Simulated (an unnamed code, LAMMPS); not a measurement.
# How settings change the result for glassy Na2Si4O9 (90 atoms)

Aim: see how far forces, energy, pressure and gap of glassy Na2Si4O9 (90 atoms) move when the settings change, and what each change costs. A setting counts as converged where the r.m.s. difference of forces stays under 1 % of the r.m.s. force.

Program: the unnamed code. Level of theory: Kohn-Sham DFT, PBE, PAW (set soft_2), plane waves. Results are calculated unless marked as measured.

**What experiment says.** Na-O nearest neighbour distance in sodium silicate glasses from Zotov and Keppler (1998), who studied sodium tetrasilicate glass by neutron diffraction (as quoted in “Computer modeling of natural silicate melts: what can we learn from ab   initio simulations”, 2009, arxiv:0907.2530): nearest Na–O distance 2.425 Å. Si-Na distance estimated from earlier sodium K-edge XAFS experiments (refs. 26, 27), quoted for comparison with the simulated glass (as quoted in “Structural and electronic properties of the sodium tetrasilicate glass   Na2Si4O9 from classical and ab initio molecular-dynamics   simulations”, 2001, arxiv:cond-mat/0109263): nearest Si–Na distance 3.8 Å; nearest Na–Na distance 3.2 Å.

## (1) The structure

The cell holds 90 atoms: 12 Na, 54 O and 24 Si. Its edges and angles: a = 10.817 Å, b = 10.817 Å, c = 10.817 Å, α = 90.0°, β = 90.0°, γ = 90.0°. 90 atoms (12 Na, 54 O, 24 Si) placed at random at 2.38 g/cm³, melted at 4500 K for 20 ps at fixed volume with the Morse and Coulomb pair potential with partial charges (Pedone, Malavasi, Menziani, Cormack and Segre, J. Phys. Chem. B 110, 11780 (2006)). Quenched from 4500 K to 300 K at 10 K/ps and fixed volume, held 5 ps.

Limits known from the start: The quench rate of 10 K/ps is orders of magnitude faster than experiment, which tends to freeze in extra defects. The starting topology of bonds comes from the classical model, and needn't be the one that DFT or experiment would give. Sampling is at Γ alone, for a cell whose shortest periodic width is 11 Å.

## (2) Making the structure

A classical potential makes the cell.

This step: classical MD, Morse and Coulomb pair potential with partial charges (Pedone, Malavasi, Menziani, Cormack and Segre, J. Phys. Chem. B 110, 11780 (2006)) (LAMMPS 22 Jul 2025 - Update 4).

Input file in.lmp:

```
# melt-quench of Na12O54Si24
units metal
atom_style charge
boundary p p p
region box block 0 10.8166 0 10.8166 0 10.8166
create_box 3 box
mass 1 22.9898   # Na
mass 2 15.9990   # O
mass 3 28.0850   # Si
create_atoms 1 random 12 53329 NULL overlap 1.5 maxtry 2000
create_atoms 2 random 54 53336 NULL overlap 1.5 maxtry 2000
create_atoms 3 random 24 53343 NULL overlap 1.5 maxtry 2000
pair_style hybrid/overlay pedone 5.5 coul/long 8.0
pair_coeff * * coul/long
pair_coeff 1 2 pedone 0.023363 1.763867 3.006315 5   # Na-O
pair_coeff 2 2 pedone 0.042395 1.379316 3.618701 22   # O-O
pair_coeff 2 3 pedone 0.340554 2.006700 2.100000 1   # Si-O
set type 1 charge 0.6
set type 2 charge -1.2
set type 3 charge 2.4
kspace_style pppm 1.0e-4
neigh_modify delay 0 every 1 check yes
thermo_style custom step time temp pe press density
thermo_modify norm yes
timestep 0.002
thermo 100
min_style cg
minimize 1e-4 1e-4 200 2000
reset_timestep 0
velocity all create 4500 53330 mom yes dist gaussian
fix lim all nve/limit 0.05
fix lan all langevin 4500 4500 0.2 53331 zero yes
thermo 500
run 1000 post no
# [... 7 lines left out ...]
fix md all nvt temp 4500 300 0.2
run 210000 post no
unfix md
thermo 1250
fix md all nvt temp 300 300 0.2
run 2500 post no
unfix md
write_dump all custom glass.dump id type xs ys zs modify sort id
```

Run with:

```sh
$ lmp -in in.lmp -log none -nocite
```

Numbers of over 12 decimals in the logs are rounded to 6 here.

The log of the run:

```text
LAMMPS (22 Jul 2025 - Update 4)
Created orthogonal box = (0 0 0) to (10.8166 10.8166 10.8166)
Created 12 atoms
Created 54 atoms
Created 24 atoms
PPPM initialization ...
  G vector (1/distance) = 0.38313749
  grid = 12 12 12
  estimated relative force accuracy = 5.4277895e-05
   Step          Time           Temp          PotEng         Press         Density
         0   0              0             -0.96531074     532266.04      2.3800242
        90   0.18           0             -14.756306      37.155302      2.3800242
90 steps with 90 atoms
Minimization stats:
  Stopping criterion = energy tolerance
  Energy initial, next-to-last, final =
    -0.965310735202565  -14.7553989142739   -14.756306113588
  Force two-norm initial, final = 311.38824 2.0421786
  Iterations, force evaluations = 90 114
   Step          Time           Temp          PotEng         Press         Density
         0   0              4500          -14.756306      43730.365      2.3800242
       500   1              2290.7284     -14.592367     -5951.518       2.3800242
      1000   2              2006.655      -14.610461     -34100.198      2.3800242
1000 steps with 90 atoms
   Step          Time           Temp          PotEng         Press         Density
      1000   2              2006.655      -14.610461     -34100.198      2.3800242
      1666   3.332          4716.0956     -14.083449      36010.079      2.3800242
      3332   6.664          4252.3076     -14.212203     -12061.782      2.3800242
      4998   9.996          4631.5603     -14.21818       31486.086      2.3800242
      6664   13.328         4237.3571     -14.187027      50266.049      2.3800242
      8330   16.66          4859.3069     -14.112639      33688.865      2.3800242
      9996   19.992         4137.3946     -14.15692       52250.068      2.3800242
[... 1 line left out ...]
10000 steps with 90 atoms
   Step          Time           Temp          PotEng         Press         Density
[... 12 lines left out ...]
210000 steps with 90 atoms
   Step          Time           Temp          PotEng         Press         Density
    221000   442            300.83431     -14.928723     -4838.5752      2.3800242
    221250   442.5          278.65872     -14.931353     -6705.4805      2.3800242
    222500   445            290.25333     -14.925667     -5913.3512      2.3800242
    223500   447            312.53902     -14.929        -6850.6429      2.3800242
2500 steps with 90 atoms
```

## (3) Plane-wave single point

This run is the reference for what follows, at a cutoff of 420 eV.

Input file input.yaml:

```yaml
crystal:
  lattice:
    - [10.8166, 0.0, 0.0]
    - [0.0, 10.8166, 0.0]
    - [0.0, 0.0, 10.8166]
  atoms:
    - { symbol: Na, position: [0.19641, 0.33609, 0.52275] }
    - { symbol: Na, position: [0.70591, 0.3175, 0.09332] }
    - { symbol: Na, position: [0.54318, 0.22382, 0.80977] }
    - { symbol: Na, position: [0.21363, 0.77536, 0.12511] }
    - { symbol: Na, position: [0.81742, 0.54663, 0.60683] }
    - { symbol: Na, position: [0.98258, 0.54284, 0.13784] }
    - { symbol: Na, position: [0.62995, 0.72093, 0.67421] }
    - { symbol: Na, position: [0.03236, 0.52307, 0.38889] }
    - { symbol: Na, position: [0.29356, 0.09708, 0.71079] }
    - { symbol: Na, position: [0.4787, 0.80254, 0.18335] }
    - { symbol: Na, position: [0.81207, 0.24595, 0.58731] }
    - { symbol: Na, position: [0.26903, 0.20102, 0.2768] }
    - { symbol: O, position: [0.89033, 0.37748, 0.25642] }
    - { symbol: O, position: [0.36261, 0.54193, 0.8388] }
    - { symbol: O, position: [0.61184, 0.93473, 0.797] }
    - { symbol: O, position: [0.76707, 0.38729, 0.89777] }
    - { symbol: O, position: [0.59071, 0.74452, 0.40237] }
    - { symbol: O, position: [0.7802, 0.69803, 0.23936] }
    - { symbol: O, position: [0.94683, 0.34274, 0.75945] }
    - { symbol: O, position: [0.40589, 0.71122, 0.55501] }
    - { symbol: O, position: [0.04283, 0.00835, 0.01829] }
    - { symbol: O, position: [0.04696, 0.80774, 0.87444] }
    - { symbol: O, position: [0.32154, 0.40187, 0.12674] }
    - { symbol: O, position: [0.98111, 0.95966, 0.50337] }
    - { symbol: O, position: [0.90337, 0.81221, 0.06333] }
    - { symbol: O, position: [0.25608, 0.39001, 0.35573] }
    - { symbol: O, position: [0.82285, 0.77056, 0.4687] }
    - { symbol: O, position: [0.54629, 0.52566, 0.50815] }
    - { symbol: O, position: [0.518, 0.27899, 0.46697] }
    - { symbol: O, position: [0.58108, 0.5348, 0.95182] }
    - { symbol: O, position: [0.17146, 0.22806, 0.02431] }
    - { symbol: O, position: [0.25858, 0.89602, 0.51566] }
    - { symbol: O, position: [0.38897, 0.66244, 0.04458] }
    - { symbol: O, position: [0.74595, 0.92244, 0.30336] }
    - { symbol: O, position: [0.65839, 0.79364, 0.06269] }
    - { symbol: O, position: [0.49456, 0.12124, 0.63446] }
    - { symbol: O, position: [0.93262, 0.22162, 0.95976] }
    - { symbol: O, position: [0.01974, 0.47749, 0.57147] }
    - { symbol: O, position: [0.84921, 0.9501, 0.88798] }
    - { symbol: O, position: [0.00412, 0.18226, 0.17778] }
    - { symbol: O, position: [0.39, 0.06854, 0.41591] }
    - { symbol: O, position: [0.03875, 0.57828, 0.78456] }
    - { symbol: O, position: [0.6635, 0.36862, 0.64074] }
    - { symbol: O, position: [0.34297, 0.31189, 0.88735] }
    - { symbol: O, position: [0.80447, 0.93229, 0.64508] }
    - { symbol: O, position: [0.94947, 0.18893, 0.41407] }
    - { symbol: O, position: [0.57423, 0.04088, 0.18119] }
    - { symbol: O, position: [0.79911, 0.60078, 0.0193] }
    - { symbol: O, position: [0.5998, 0.14974, 0.97762] }
    - { symbol: O, position: [0.78277, 0.14671, 0.77841] }
    - { symbol: O, position: [0.11211, 0.1436, 0.59651] }
    - { symbol: O, position: [0.30659, 0.89225, 0.277] }
    - { symbol: O, position: [0.15253, 0.05637, 0.37396] }
    - { symbol: O, position: [0.38886, 0.17107, 0.09021] }
    - { symbol: O, position: [0.18887, 0.39689, 0.72382] }
    - { symbol: O, position: [0.62136, 0.0759, 0.41901] }
    - { symbol: O, position: [0.40222, 0.5876, 0.32806] }
    - { symbol: O, position: [0.37337, 0.89714, 0.73572] }
    - { symbol: O, position: [0.77407, 0.16311, 0.24023] }
    - { symbol: O, position: [0.49196, 0.73627, 0.84358] }
    - { symbol: O, position: [0.73316, 0.6083, 0.79113] }
    - { symbol: O, position: [0.44689, 0.95753, 0.96688] }
    - { symbol: O, position: [0.97541, 0.77033, 0.6509] }
    - { symbol: O, position: [0.1693, 0.57074, 0.23114] }
    - { symbol: O, position: [0.42496, 0.39109, 0.66144] }
    - { symbol: O, position: [0.20192, 0.72956, 0.6915] }
    - { symbol: Si, position: [0.85417, 0.26983, 0.84507] }
    - { symbol: Si, position: [0.67587, 0.05185, 0.28303] }
    - { symbol: Si, position: [0.31273, 0.29094, 0.03313] }
    - { symbol: Si, position: [0.89977, 0.85662, 0.56541] }
    - { symbol: Si, position: [0.90162, 0.2363, 0.2771] }
    - { symbol: Si, position: [0.04433, 0.159, 0.04015] }
    - { symbol: Si, position: [0.31071, 0.80914, 0.62978] }
    - { symbol: Si, position: [0.75555, 0.98985, 0.7797] }
    - { symbol: Si, position: [0.96352, 0.89502, 0.96691] }
    - { symbol: Si, position: [0.7785, 0.72606, 0.09352] }
    - { symbol: Si, position: [0.45318, 0.61711, 0.92732] }
    - { symbol: Si, position: [0.28842, 0.49435, 0.24947] }
    - { symbol: Si, position: [0.48023, 0.64618, 0.44076] }
    - { symbol: Si, position: [0.04862, 0.09084, 0.47664] }
    - { symbol: Si, position: [0.04701, 0.44736, 0.70573] }
    - { symbol: Si, position: [0.27853, 0.97011, 0.38596] }
    - { symbol: Si, position: [0.33086, 0.41331, 0.77288] }
    - { symbol: Si, position: [0.06492, 0.71922, 0.75798] }
    - { symbol: Si, position: [0.4838, 0.88337, 0.84468] }
    - { symbol: Si, position: [0.72446, 0.5297, 0.90954] }
    - { symbol: Si, position: [0.54149, 0.39368, 0.56962] }
    - { symbol: Si, position: [0.73699, 0.77833, 0.35324] }
    - { symbol: Si, position: [0.49926, 0.07517, 0.05717] }
    - { symbol: Si, position: [0.49931, 0.13193, 0.49174] }
kpoints:
  mp_grid: { grid: [1, 1, 1] }
hamiltonian:
  xc: pbe
scf:
  occupations: { method: fixed }
output:
  forces: true
  stress: true
  populations: true
  dos:
    method: { smearing: { sigma: 0.08 } }
    de: 0.1
    projected: { site_lists: { Na: [Na], O: [O], Si: [Si] } }
  eigenvalues: true
  write_density: true
  write_potential: true
  volumetric_format: npy
```

Run with:

```sh
$ dft run input.yaml --threads 8 --pin off --max-ram 15872MiB --backend cpu --events-out ev --progress --plain --runs-dir out
```

The log of the run:

```text
Engine: dft, aarch64-unknown-linux-gnu
Pseudopotentials: kind: paw
Pseudopotential: Na, paw, valence charge 9, recommended cutoff 420 eV (normal), Na.paw
Pseudopotential: O, paw, valence charge 6, recommended cutoff 420 eV (normal), O.paw
Pseudopotential: Si, paw, valence charge 4, recommended cutoff 420 eV (normal), Si.paw
[... 5 lines on functional and potentials left out ...]
Crystal: 90 atoms, lattice volume = 1265.530 Å³
Basis set: ecut = 420 eV, 24837 PW (Γ), exchange–correlation on 150×150×150 points (8 copies of the dense FFT grid, shifted against one another)
Bands: 354, of which v1, the nominal top of the filled ones, is band 264 counted from 1 (263 counted from 0)
Symmetry: 1 space group operations
Space group: P1 (ITA 1), of the structure as read, at distance tolerance 1.1e-4 Å
k-points: 1
[... 7 lines on functional and potentials left out ...]
Initial density: superposition of atomic densities (neutral atoms: chi_scale 0, normalization atom), corrected by the library's trained network
Initial wavefunctions: pseudopotential atomic-orbital guess
Functional: x = pbe(κ = 0.804, μ = 0.219515), c = pbe(β = 0.066725)
SCF iter   1: F=—  HF=-63824.884223 eV  |F-HF|=—  |Δ(HF+E_count)|=         —  Δρ=2.19e-3  dr2=9.32e-2  ethr=1.77e-3  ⟨swp⟩=4.0  Hψ=1368  notcnv=0  defer=87
preconditioner: auto → Resta (q_TF=auto, 2.358 Å⁻¹)  ε∞=2.7  [insulator: Δε(μ)=3.064 eV  Ē_g=17.883 eV  n_scr=256 (ndim 8)  ℏωp=23.4 eV  f_vac=0.193  ε∞_Penn≈2.7]
SCF iter   2: F=—  HF=-63824.869975 eV  |F-HF|=—  |Δ(HF+E_count)|=   1.42e-2  Δρ=1.16e-3  dr2=2.28e-2  ethr=1.76e-5  ⟨swp⟩=2.0  Hψ=573  notcnv=0  defer=88
SCF iter   3: F=—  HF=-63824.869619 eV  |F-HF|=—  |Δ(HF+E_count)|=   3.56e-4  Δρ=5.43e-4  dr2=6.32e-3  ethr=4.33e-6  ⟨swp⟩=2.0  Hψ=440  notcnv=0  defer=88
SCF iter   4: F=—  HF=-63824.868751 eV  |F-HF|=—  |Δ(HF+E_count)|=   8.68e-4  Δρ=1.97e-4  dr2=5.87e-4  ethr=1.20e-6  ⟨swp⟩=2.0  Hψ=440  notcnv=0  defer=88
SCF iter   5: F=—  HF=-63824.868801 eV  |F-HF|=—  |Δ(HF+E_count)|=   5.06e-5  Δρ=1.29e-4  dr2=1.81e-4  ethr=1.11e-7  ⟨swp⟩=2.0  Hψ=501  notcnv=0  defer=88
SCF iter   6: F=—  HF=-63824.868802 eV  |F-HF|=—  |Δ(HF+E_count)|=   3.95e-7  Δρ=2.75e-5  dr2=8.77e-6  ethr=3.44e-8  ⟨swp⟩=2.0  Hψ=463  notcnv=0  defer=85
SCF iter   7: F=—  HF=-63824.866403 eV  |F-HF|=—  |Δ(HF+E_count)|=   2.40e-3  Δρ=1.43e-5  dr2=2.17e-6  ethr=1.66e-9  ⟨swp⟩=2.0  Hψ=618  notcnv=0  defer=85
SCF iter   8: F=—  HF=-63824.866404 eV  |F-HF|=—  |Δ(HF+E_count)|=   6.80e-7  Δρ=5.16e-6  dr2=2.82e-7  ethr=4.10e-10  ⟨swp⟩=2.0  Hψ=446  notcnv=0  defer=85
SCF iter   9: F=-63824.866404 eV  HF=-63824.866404 eV  |F-HF|=4.98e-9  |Δ(HF+E_count)|=   1.26e-7  Δρ=2.14e-6  dr2=5.17e-8  ethr=1.89e-11  ⟨swp⟩=22.0  Hψ=3055  notcnv=0
SCF 1 converged in 9 iterations: F = -63824.866404 eV  dr2 = 5.17e-8
  greatest PAW one-centre occupation: 0.999 electrons in one spin orbital (limit 2), on the Na atom at site 0 (counted from 0), in its partial waves of l = 0
WARN: The input density's exchange-correlation potential varies sharply where the density is thin. Do not read a vacuum level from v_tot or v_xc, or from such a field of the output density. On a cell that repeats whose density bears no net charge and no dipole along the vacuum's axis use v_es (v_loc + v_h of the components); [...]
SCF converged after 9 iterations
Free energy (F): -63824.866404 eV
Harris-Foulkes:  -63824.866404 eV  (|F-HF|=4.98e-9)
Internal energy: -63824.866404 eV  (E = F + TS)
E sigma→0 (E₀):  -63824.866404 eV
Fermi energy:    3.721219 eV
--- Per-component energies (eV) ---
  E_band       = -4416.856688
  E_kinetic    = 12194.700511
  E_local      = -45473.420886  (includes V_loc(G=0)·N_el)
  E_nonlocal   = 4564.381733
  E_hartree    = 16854.645530
  E_xc         = -5833.016543
  E_vxc        = -6882.252195  (∫ρ·V_xc dr)
  E_paw        = -24056.973994  (= ΣΔE_a)
  E_vpaw       = -2529.701802  (= ΣTr[D̂ρ^β])
  E_aug_tail   = 0.138289  (compensation charges beyond the density's cutoff)
  E_ewald      = -22075.321044
  E_smearing   = -0.000000  (= −TS)
  E_closure    = -0.000000  (closes the sum)
  Σ components = -63824.866404   (vs F -63824.866404, Δ=0.00e0)
--- Forces (eV/Å), atoms counted from 1 ---
  atom   1  Na    -0.13006497    -0.53295671     0.46534539
  atom   2  Na    -0.23674079    -0.36137346     0.23607952
  atom   3  Na     0.46202767     0.38090156    -0.96165786
  atom   4  Na     0.42905991    -0.45230231     0.27886976
  atom   5  Na    -0.40109687    -0.35601299     0.29615204
  atom   6  Na    -0.02340655    -0.53470740    -0.16514810
  atom   7  Na    -0.50468999     0.30687880     0.00955574
  atom   8  Na     0.44741644    -0.20862289    -0.90108682
  atom   9  Na    -0.27128361    -0.00245842    -0.47797373
  atom  10  Na     0.15191857    -0.29645858    -0.36740502
  atom  11  Na     0.01291681    -0.27698646    -0.71644297
  atom  12  Na     0.09286602     0.39481409     0.07026306
  atom  13  O     -0.31274246     2.07566228     0.11455014
  atom  14  O     -1.43706139    -0.96990993    -1.49460437
[...]
atom  89  Si     2.77766186     0.84959751    -2.83889652
  atom  90  Si     1.55904745     0.82732225     0.01422210
  max |Σ_I F_I| component: 1.70e-5 eV/Å
--- Stress (GPa, compression-positive) ---
        3.753583      -2.510470      -0.346861
       -2.510469       3.474886      -2.201188
       -0.346861      -2.201188       7.822855
  P = ⅓ Tr σ = 5.0171 GPa (50.171 kbar)
--- Band table (eV) ---
  k-point 0: bands = ["-47.4261", "-47.2183", "-47.1918", "-47.1756", [... 338 levels ...], "13.1219", "13.1645", "13.2086", "13.2973", "13.3075", "13.3632", "13.3997", "13.4874", "13.4997", "13.5671", "13.6162", "13.6832"]
--- Löwdin populations: 90 sites ---
  site symbol       q [e]
     0     Na      8.1922
     1     Na      8.1634
     2     Na      8.2087
[...]
89     Si      2.3152
  spilling = 0.010927 (of n_electrons = 528.000000)
```

The job ended after 9.4 s (8 threads of Arm Neoverse V2, shared host; peak memory 1.6 GiB; 66 s of CPU time).

Reading the cycles: dr2 is the Hartree energy of the density residual (eV), the measure of convergence; HF is the Harris–Foulkes estimate of the energy, which meets the free energy F at convergence.

The program notes that the exchange-correlation potential is rough where the density is thin.

The run gave:

```
free energy                                      : -63824.8664 eV
free energy per atom                             : -709.1652 eV/atom
SCF cycles                                       : 9
pressure                                         : 5.017 GPa
r.m.s. force component                           : 1.283 eV/Å
longest force                                    : 5.49 eV/Å
Fermi energy                                     : 3.721 eV
gap (highest filled to lowest empty level) : 2.874 eV
spilling of the projection                       : 0.01093
```

The r.m.s. force component of 1.3 eV/Å and the pressure of 5.0 GPa set the scale for the differences below.

[end of part 1 of 4]

[Logs are printed without paths, hosts, clocks, repeated set-up lines and the standing remarks that a program may print on its own settings, such as how far it seeks lower states.]

[Hosts, paths, dates, database ids (printed as entryN), source tags and the programs' standing remarks are cut or masked in the printed files.]
